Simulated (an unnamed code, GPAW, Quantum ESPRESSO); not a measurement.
# Angle-resolved view of the (100) face of CsCl-type BaZn (slab Ba3Zn2), part 7 of 8

Aim: the bands that angle-resolved photoemission would see on the (100) face of CsCl-type BaZn (slab Ba3Zn2), and the vacuum level.

unnamed code, Quantum ESPRESSO 7.5 and GPAW 26.7.0; DFT, PBEsol, plane-wave PAW, default files, scalar-relativistic (the session's first sound run).

So far, work function, upper face (eV): step 2 (relaxing the atoms, PBEsol) 2.53; step 3 (layer-resolved bands, DOS and potential, PBEsol) 2.50; step 4 (with spin–orbit coupling, PBEsol spin-orbit) 2.50; step 5 (with LDA) 2.64; step 7 (Quantum ESPRESSO: planar potential) 2.50.

## 10. GPAW, plane waves

This step: DFT, PBEsol, PAW datasets of GPAW, plane waves, scalar-relativistic (GPAW 26.7.0).

GPAW, with its own PAW datasets and plane waves, is a further check on the main run's cell.

run.py reads:

```python
import json
import numpy as np
from ase import Atoms
from ase.parallel import paropen
from gpaw import GPAW, PW, FermiDirac, Mixer, MixerDif, setup_paths

setup_paths.insert(0, '.')
atoms = Atoms(['Ba', 'Zn', 'Ba', 'Zn', 'Ba'],
              cell=[[4.078513, 0.0, 0.0], [0.0, 4.078513, 0.0], [0.0, 0.0, 21.157027]],
              scaled_positions=[[1.0, 1.0, 0.680968], [0.5, 0.5, 0.597294], [1.0, 1.0, 0.5], [0.5, 0.5, 0.402706], [1.0, 1.0, 0.319032]],
              pbc=(True, True, True))
params = dict(mode=PW(420),
              xc='PBEsol',
              kpts={'size': (10, 10, 1), 'gamma': True},
              occupations=FermiDirac(0.05),
              nbands=-11,
              maxiter=200,
              txt='gs.txt',
              mixer=Mixer(0.05, 8, 80))
atoms.calc = calc = GPAW(**params)
atoms.get_potential_energy()
ef = calc.get_fermi_level()
nk, ns = len(calc.get_ibz_k_points()), calc.get_number_of_spins()
out = dict(free=atoms.get_potential_energy(force_consistent=True), ef=ef, nel=calc.get_number_of_electrons(), cell=atoms.cell[:], frac=atoms.get_scaled_positions(wrap=False),
           eig=[[calc.get_eigenvalues(k, s) for k in range(nk)] for s in range(ns)], forces=atoms.get_forces(apply_constraint=False))
out['v'] = calc.get_electrostatic_potential().mean(axis=(0, 1))
out['site_potential'] = calc.get_atomic_electrostatic_potentials()
dos = calc.dos(shift_fermi_level=False)
e = ef + np.arange(-30, 12, 0.05)
out['e'], out['dos'] = e - ef, dos.raw_dos(e, width=0.15)
kpts = [[0.5, 0.5, 0.0], [0.475, 0.475, 0.0], [0.45, 0.45, 0.0], [0.425, 0.425, 0.0], ..., [0.5, 0.464286, 0.0]]  # list cut here
bands = calc.fixed_density(kpts=kpts, symmetry='off', txt='bands.txt', convergence={'bands': -2})
out['band_e'] = [[bands.get_eigenvalues(k, s) for k in range(len(kpts))] for s in range(ns)]
bands.write('bands.gpw', mode='all')
with paropen('out.json', 'w') as f:
    json.dump(out, f, default=lambda a: a.tolist())
```

Run with:

```bash
$ gpaw-setup -f PBEsol Ba > setup.log
$ gpaw-setup -f PBEsol Zn > setup.log
$ OMP_NUM_THREADS=1 mpirun -n 4 gpaw python run.py > run.log
```

What it wrote:

```text
__  _  _
 | _ |_)|_||  |
 |__||  | ||/\| - 26.7.0

units:  Angstrom and eV
cores:  4
OpenMP: True

Versions:

Paths:

Git-hashes:

OMP_NUM_THREADS: 1

Environment variables:
  GPAW_CPUPY:          False
  GPAW_DEBUG:          False
  GPAW_MPI_BACKEND:    cgpaw
  GPAW_MPI_OPTIONS:    None
  GPAW_NO_C_EXTENSION: False
  GPAW_NO_GPU_MPI:     False
  GPAW_TRACE:          False
  GPAW_USE_GPUS:       False

Input parameters:
  mode=PW(ecut=420.0),
  kpts=MonkhorstPack(size=(10, 10, 1), gamma=True),
  maxiter=200,
  mixer=Pulay(name='pulay', nmaxold=8, beta=0.05, weight=80, sigma=0.015, g_ss=None),
  nbands=-11,
  occupations=Occupations(name='fermi-dirac', width=0.05, fixmagmom=False),
  xc=XC(name='PBEsol')

Diagonalizing LCAO Hamiltonian
Converting LCAO to pw mode
    .---------.
   /|         |
  / |         |
 *  |         |
 |  |         |
 |  |         |
 |  |         |
 |  |         |
 |  |         |
 |  |         |
 |  |         |
 Ba |         |
 |  |  Zn     |
 |  |         |
 |  |         |
 |  |         |
 Ba |         |
 |  |  Zn     |
 |  |         |
 |  |         |
 |  |         |
 Ba |         |
 |  |         |
 |  |         |
 |  |         |
 |  |         |
 |  .---------.
 | /         /
 |/         /
 *---------*

Atoms  # Å, Bohr magnetons
|   | symbol |        x |        y |         z |    initial magnetic moments |
|---|--------|----------|----------|-----------|-----------------------------|
| 0 |     Ba | 4.078513 | 4.078513 | 14.407258 | ( 0.0000,  0.0000,  0.0000) |
| 1 |     Zn | 2.039257 | 2.039257 | 12.636965 | ( 0.0000,  0.0000,  0.0000) |
| 2 |     Ba | 4.078513 | 4.078513 | 10.578513 | ( 0.0000,  0.0000,  0.0000) |
| 3 |     Zn | 2.039257 | 2.039257 |  8.520062 | ( 0.0000,  0.0000,  0.0000) |
| 4 |     Ba | 4.078513 | 4.078513 |  6.749769 | ( 0.0000,  0.0000,  0.0000) |

Unit cell  # Å
| periodic |        x |        y |         z |   lengths |    angles |
|----------|----------|----------|-----------|-----------|-----------|
|      yes | 4.078513 | 0.000000 |  0.000000 |  4.078513 | 90.000000 |
|      yes | 0.000000 | 4.078513 |  0.000000 |  4.078513 | 90.000000 |
|      yes | 0.000000 | 0.000000 | 21.157027 | 21.157027 | 90.000000 |

Number of symmetries: 16
Symmetry operations  # r_c * U_cc + t_c -> r_c
|    | kind |            matrix            |
|----|------|------------------------------|
|  0 |  E   |  1, 0, 0,  0, 1, 0,  0, 0, 1 |
|  1 |  σ   |  1, 0, 0,  0, 1, 0,  0, 0,-1 |
|  2 |  σ   |  1, 0, 0,  0,-1, 0,  0, 0, 1 |
|  3 |  C2  |  1, 0, 0,  0,-1, 0,  0, 0,-1 |
|  4 |  σ   |  0, 1, 0,  1, 0, 0,  0, 0, 1 |
|  5 |  C2  |  0, 1, 0,  1, 0, 0,  0, 0,-1 |
|  6 |  C4  |  0, 1, 0, -1, 0, 0,  0, 0, 1 |
|  7 |  S4  |  0, 1, 0, -1, 0, 0,  0, 0,-1 |
|  8 |  C4  |  0,-1, 0,  1, 0, 0,  0, 0, 1 |
|  9 |  S4  |  0,-1, 0,  1, 0, 0,  0, 0,-1 |
| 10 |  σ   |  0,-1, 0, -1, 0, 0,  0, 0, 1 |
| 11 |  C2  |  0,-1, 0, -1, 0, 0,  0, 0,-1 |
| 12 |  σ   | -1, 0, 0,  0, 1, 0,  0, 0, 1 |
| 13 |  C2  | -1, 0, 0,  0, 1, 0,  0, 0,-1 |
| 14 |  C2  | -1, 0, 0,  0,-1, 0,  0, 0, 1 |
| 15 |  i   | -1, 0, 0,  0,-1, 0,  0, 0,-1 |

BZ-sampling:
  Number of BZ points: 100
  Number of IBZ points: 21

  Monkhorst-Pack size: [10, 10, 1]
  Monkhorst-Pack shift: [0.05, 0.05, 0.0]

K-points  # in reciprocal-cell coordinates
|     |                                coordinates |     weight |
|-----|--------------------------------------------|------------|
|   0 | (  0.00000000,   0.00000000,   0.00000000) | 0.01000000 |
|   1 | (  0.10000000,   0.00000000,   0.00000000) | 0.04000000 |
|   2 | (  0.10000000,   0.10000000,   0.00000000) | 0.04000000 |
|   3 | (  0.20000000,   0.00000000,   0.00000000) | 0.04000000 |
|   4 | (  0.20000000,   0.10000000,   0.00000000) | 0.08000000 |
|   5 | (  0.20000000,   0.20000000,   0.00000000) | 0.04000000 |
|   6 | (  0.30000000,   0.00000000,   0.00000000) | 0.04000000 |
|   7 | (  0.30000000,   0.10000000,   0.00000000) | 0.08000000 |
|   8 | (  0.30000000,   0.20000000,   0.00000000) | 0.08000000 |
|   9 | (  0.30000000,   0.30000000,   0.00000000) | 0.04000000 |
| ... |                                            |            |
|  20 | (  0.50000000,   0.50000000,   0.00000000) | 0.01000000 |

Plane wave coefficients: 6948
Cutoff: 420.0 eV

Spin-components: 1 (collinear spins)
Bands:           38
Projectors:      30
Spin-degeneracy: 2
Datatype:        complex128

  Storage: CPU
  Wave functions: 88_341_792 bytes (22_085_448 per core)
  Projectors: 60_444_384 bytes (15_111_096 per core)

Parallelization:
  kpt:    4
  domain: 1
  band:   1

Density:
  Valence electrons: 54.0
  Components: 1
  Grid points: [ 20  20 100]
  Charge: 0.0  # |e|

Potential:
  Grid points: [ 20  20 100]

species:
  Ba:
    name:    Barium
    Z:       56.0
    valence: 10
    core:    46
    charge:  0.0  # [|e|]
    compensation charges:
      type: gauss
      rc: 0.37  # [Å]
      lmax: 2
    cutoffs:
      filter: 2.06  # [Å]
      core: 2.33  # [Å]
    projectors
    | kind |    occ | energy [eV] | rcut [Å] |
    |------|--------|-------------|----------|
    |   5s |  2.000 |     -33.673 |    1.164 |
    |   6s |  2.000 |      -3.245 |    1.164 |
    |   5p |  6.000 |     -18.749 |    1.164 |
    |    p |        |       0.000 |    1.164 |
    |    d |        |       0.000 |    1.164 |
    |    d |        |      27.211 |    1.164 |

    Using partial waves for Ba as LCAO basis

  Zn:
    name:    Zinc
    Z:       30.0
    valence: 12
    core:    18
    charge:  0.0  # [|e|]
    compensation charges:
      type: gauss
      rc: 0.37  # [Å]
      lmax: 2
    cutoffs:
      filter: 2.14  # [Å]
      core: 2.28  # [Å]
    projectors
    | kind |    occ | energy [eV] | rcut [Å] |
    |------|--------|-------------|----------|
    |   4s |  2.000 |      -5.996 |    1.286 |
    |   4p |  0.000 |      -1.076 |    1.270 |
    |   3d | 10.000 |     -10.170 |    1.180 |
    |    s |        |      21.215 |    1.286 |
    |    p |        |      26.135 |    1.270 |
    |    d |        |      17.041 |    1.180 |

    Using partial waves for Zn as LCAO basis

Reference energy: -761217.675301  # eV

eigensolver:
  PPCG
  Converge bands: occupied
  niter=2

density mixing:
  Pulay-Mixer
  Linear mixing parameters: 0.05
  Old densities: 8
  Fourier metric: weight=80, sigma=0.015

occupation numbers:
  Fermi-Dirac:
    width: 0.0500  # eV

poisson solver:
  ecut: 3360.0  # eV

xc functional:
  name: PBEsol with 2 nearest neighbor stencil

convergence criteria:
- Maximum [total energy] change in last 3 cyles: 0.0005 eV / valence electron
- Maximum integral of absolute [dens]ity change: 0.0001 electrons / valence electron
- Maximum integral of absolute [eigenst]ate change: 4e-08 eV^2 / valence electron
maximum number of iterations: 200

SCF iterations
|iter     |      energy | eigst |  dens |
|---------|-------------|-------|-------|
|iter:   1|   -9.962146 | +0.65 |       |
|iter:   2|  -10.089241 | -0.72 | -1.21 |
|iter:   3|   -9.937752 | -1.76 | -1.26 |
|iter:   4|   -9.599737 | -1.66 | -1.34 |
|iter:   5|   -9.581186 | -2.06 | -1.61 |
|iter:   6|   -9.559927 | -3.19 | -1.83 |
|iter:   7|   -9.540554 | -2.91 | -1.91 |
|iter:   8|   -9.540694c| -4.16 | -2.24 |
|iter:   9|   -9.545120c| -3.79 | -2.25 |
|iter:  10|   -9.541201c| -4.14 | -2.35 |
|iter:  11|   -9.541634c| -4.65 | -2.99 |
|iter:  12|   -9.541435c| -5.28 | -3.00 |
|iter:  13|   -9.541446c| -6.34 | -3.54 |
|iter:  14|   -9.541477c| -6.43 | -3.63 |
|iter:  15|   -9.541476c| -6.79 | -3.90 |
|iter:  16|   -9.541466c| -6.40 | -3.97 |
|iter:  17|   -9.541463c| -7.44c| -4.15c|

Converged in 17 steps
Energy contributions relative to reference atoms: (reference = -761217.675301)

Energy contributions:
  Kinetic:          -2.242118
  Coulomb:          11.810742
  Zero:             -0.285668
  External:          0.000000
  Xc:              -18.807439
  Entropy:          -0.033960
  Spinorbit:         0.000000
  ----------------------------
  Free energy:      -9.558444
  Extrapolated:     -9.541463

dipole moment: (-74.030788, -74.030788, -0.000000)  # |e|*Ang

Fermi level: 2.173
Eigenvalues  # (at kpt = [0.000, 0.000, 0.000])
| band index |      eig [eV] | occ [0-2] |
|------------|---------------|-----------|
|          0 |       -26.495 |     2.000 |
|        ... |               |           |
|         18 |        -4.653 |     2.000 |
|         19 |        -4.653 |     2.000 |
|         20 |        -4.650 |     2.000 |
|         21 |        -4.650 |     2.000 |
|         22 |        -2.780 |     2.000 |
|         23 |        -1.960 |     2.000 |
|         24 |         0.361 |     2.000 |
|         25 |         1.592 |     2.000 |
|         26 |         2.468 |     0.005 |
|         27 |         2.564 |     0.001 |
|         28 |         2.699 |     0.000 |
|         29 |         2.731 |     0.000 |
|         30 |         2.822 |     0.000 |
|         31 |         3.190 |     0.000 |
|         32 |         3.890 |     0.000 |
|         33 |         3.899 |     0.000 |
|        ... |               |           |
|         37 |         6.571 |     0.000 |

No gap
No difference between direct/indirect transitions

Forces  # eV/Ang
|       x |       y |        z |
|---------|---------|----------|
| 0.00000 | 0.00000 |  0.04392 |  # Ba   0
| 0.00000 | 0.00000 | -0.01028 |  # Zn   1
| 0.00000 | 0.00000 |  0.00000 |  # Ba   2
| 0.00000 | 0.00000 |  0.01028 |  # Zn   3
| 0.00000 | 0.00000 | -0.04392 |  # Ba   4

  Init:     0.866  #
  Forces:   0.251  #

Max RSS: 372.781  # MiB
```

Numbers from this step:

- free energy: -9.558 eV
- Fermi energy: 2.173 eV
- work function, upper face: 2.498 eV
- work function, lower face: 2.498 eV
- DOS at the Fermi level: 4.122 states/eV/cell

A(k,E), total over k along the path and E. Zero: Fermi level.

Values in eV⁻¹, 12 rows by 16 columns, each cell a mean:
```
2.2 2.7 3.7 4.1 3.7 3.2 3.1 3.2 3.9 4.8 4.5 4.1 3.6 4.6 3.7 2.3
2.1 2.2 2.1 2.1 3.7 3.4 2.3 2.7 3.8 4.1 4.6 4.7 4.1 2.2 1.9 2.1
1.0 1.2 2.2 4.2 3.5 4.1 4.7 4.4 2.8 1.1 1.8 2.1 2.9 1.8 1.0 1.0
3.0 4.0 3.7 2.0 1.7 1.3 1.3 1.3 1.7 2.8 1.3 1.2 1.4 3.6 4.2 3.0
1.9 0.7 0.2 0.2 0.7 1.1 0.8 1.0 1.0 0.5 1.1 1.2 1.1 0.4 0.7 1.9
0.2 0.2 0.1 0.1 0.1 0.2 0.5 0.3 0.1 0.1 0.1 0.2 0.2 0.1 0.2 0.2
1.5 1.6 1.3 0.6 0.2 0.1 0.1 0.1 0.1 0.3 0.9 1.3 1.6 1.8 1.7 1.5
0.7 0.7 1.0 1.7 1.6 1.1 1.1 1.1 1.3 1.9 1.4 1.0 0.7 0.5 0.6 0.7
0.1 0.1 0.1 0.2 0.7 1.2 1.2 1.2 0.9 0.2 0.1 0.1 0.1 0.1 0.1 0.1
0.3 0.3 0.3 0.3 0.3 0.3 0.4 0.3 0.3 0.3 0.3 0.3 0.3 0.3 0.3 0.3
8.0 8.0 7.9 7.7 7.6 7.6 7.5 7.5 7.6 7.6 7.6 7.6 7.7 7.8 8.0 8.0
3.0 3.0 3.1 3.2 3.3 3.4 3.4 3.4 3.4 3.4 3.4 3.4 3.3 3.1 3.0 3.0
```
Columns: k along the path (Å⁻¹) from 0 to 2.63; rows upwards: E (eV) from -7.7 to 2.34.

Peaks of A(k,E) at the labelled points: for each region the eleven nearest the zero at most, each over 6 % of that point's highest, and the highest may be left out; weight and spread sum the levels within three half widths or 0.3 eV, so near peaks share levels. Peaks of the spectral function, the first 40 of 76 rows:

```tsv
point	weight on	E (eV)	A (1/eV)	weight near the peak	rms spread of levels (eV)
M	total	-6.82	29.06	10	0.033
M	total	-3.56	3.312	1	0
M	total	-2.96	3.31	1	0
M	total	-1.02	9.585	3	0.005
M	total	-0.2	6.574	2	0
M	total	0.9	3.561	1	0
M	total	1.24	3.58	1	0
M	total	2.3	7.182	3	0.125
M	top	-6.82	11.79	4.089	0.034
M	top	-3.56	1.102	0.328	0
M	top	-2.96	1.475	0.45	0
M	top	-1.02	3.141	0.979	0.005
M	top	-0.2	2.79	0.854	0
M	top	0.9	1.322	0.369	0
M	top	1.24	1.328	0.369	0
M	top	2.3	3.033	1.312	0.128
M	middle	-6.84	5.507	1.823	0.024
M	middle	-3.56	1.109	0.343	0
M	middle	-2.96	0.359	0.1	0
M	middle	-1.02	3.303	1.041	0.005
M	middle	-0.2	0.994	0.292	0
M	middle	0.9	0.917	0.261	0
M	middle	1.24	0.92	0.262	0
M	middle	2.3	1.087	0.363	0.086
Γ	total	-6.84	29.89	10	0.027
Γ	total	-4.96	3.316	1	0
Γ	total	-4.14	3.279	1	0
Γ	total	-1.82	3.248	1	0
Γ	total	-0.58	3.393	1	0
Γ	total	0.54	9.353	5	0.125
Γ	total	1.02	3.985	1	0
Γ	total	1.72	6.675	2	0
Γ	total	2.36	4.427	2	0.076
Γ	top	-6.84	12.35	4.144	0.027
Γ	top	-4.96	1.117	0.333	0
Γ	top	-4.14	1.414	0.433	0
Γ	top	-1.82	1.047	0.321	0
Γ	top	-0.58	1.405	0.416	0
Γ	top	0.54	3.978	2.053	0.121
Γ	top	1	0.776	0.147	0
```

The planar mean, electrostatic potential oscillates, so the rows of the table below give means over windows of 1.48 Å about each position, cut where the curve ends. Its maxima inside the range that stand out by 2 % of the span (Å: eV): 7.8: -2.39, 9.3: -0.651, 11.8: -0.651, 13.3: -2.39. Its minima: 6.8: -19.0, 8.5: -4.89, 10.6: -18.8, 12.7: -4.89, 14.4: -19.0.

From the Fermi level. Planar mean, electrostatic potential against z; means over each step:

```tsv
z (Å)	planar mean, electrostatic potential (eV)
0.74	2.50
2.22	2.49
3.70	2.32
5.18	0.454
6.66	-12.4
8.14	-3.75
9.62	-4.52
11.10	-9.34
12.58	-3.08
14.06	-11.3
15.54	-2.23
17.02	2.13
18.50	2.47
19.98	2.50
```

The DOS has structure finer than the step of the table below, so its rows give means over 0.5 eV, whole bins alone (the curve runs from -15.6 to 2.2 eV). Peaks (eV: height): -14.00: 22.2, -6.80: 69.4, 0.80: 8.79.

Table of DOS by E, zero at the Fermi level; means over each step:

```tsv
E (eV)	DOS (states/eV/cell)
-15.0	0
-14.5	1.46
-14.0	17.5
-13.5	13.5
-13.0	3.61
-12.5	0.00135
-12.0	0
-11.5	0
-11.0	0
-10.5	0
-10.0	0
-9.5	0
-9.0	0
-8.5	0
-8.0	0
-7.5	0.0143
-7.0	30.0
-6.5	9.97
-6.0	0
-5.5	3.0e-4
-5.0	0.231
-4.5	0.661
-4.0	2.00
-3.5	4.38
-3.0	0.723
-2.5	0.00445
-2.0	0.0681
-1.5	0.727
-1.0	2.76
-0.5	6.38
0.0	4.19
0.5	5.67
1.0	6.87
1.5	7.20
```

Levels are drawn here with a half width of 0.1 eV, so heights of A(k,E) don't compare between steps with other widths.

(Part 7 of 8 ends here.)

[Logs are printed without paths, hosts, clocks, repeated set-up lines and the standing remarks that a program may print on its own settings, such as how far it seeks lower states.]

[Hosts, paths, dates, database ids (printed as entryN), source tags and the programs' standing remarks are cut or masked in the printed files.]

[Maps of the electrostatic potential energy from the unnamed code leave out the sawtooth potential of an applied field or a dipole correction, so their vacuum need not be flat; work functions include it.]
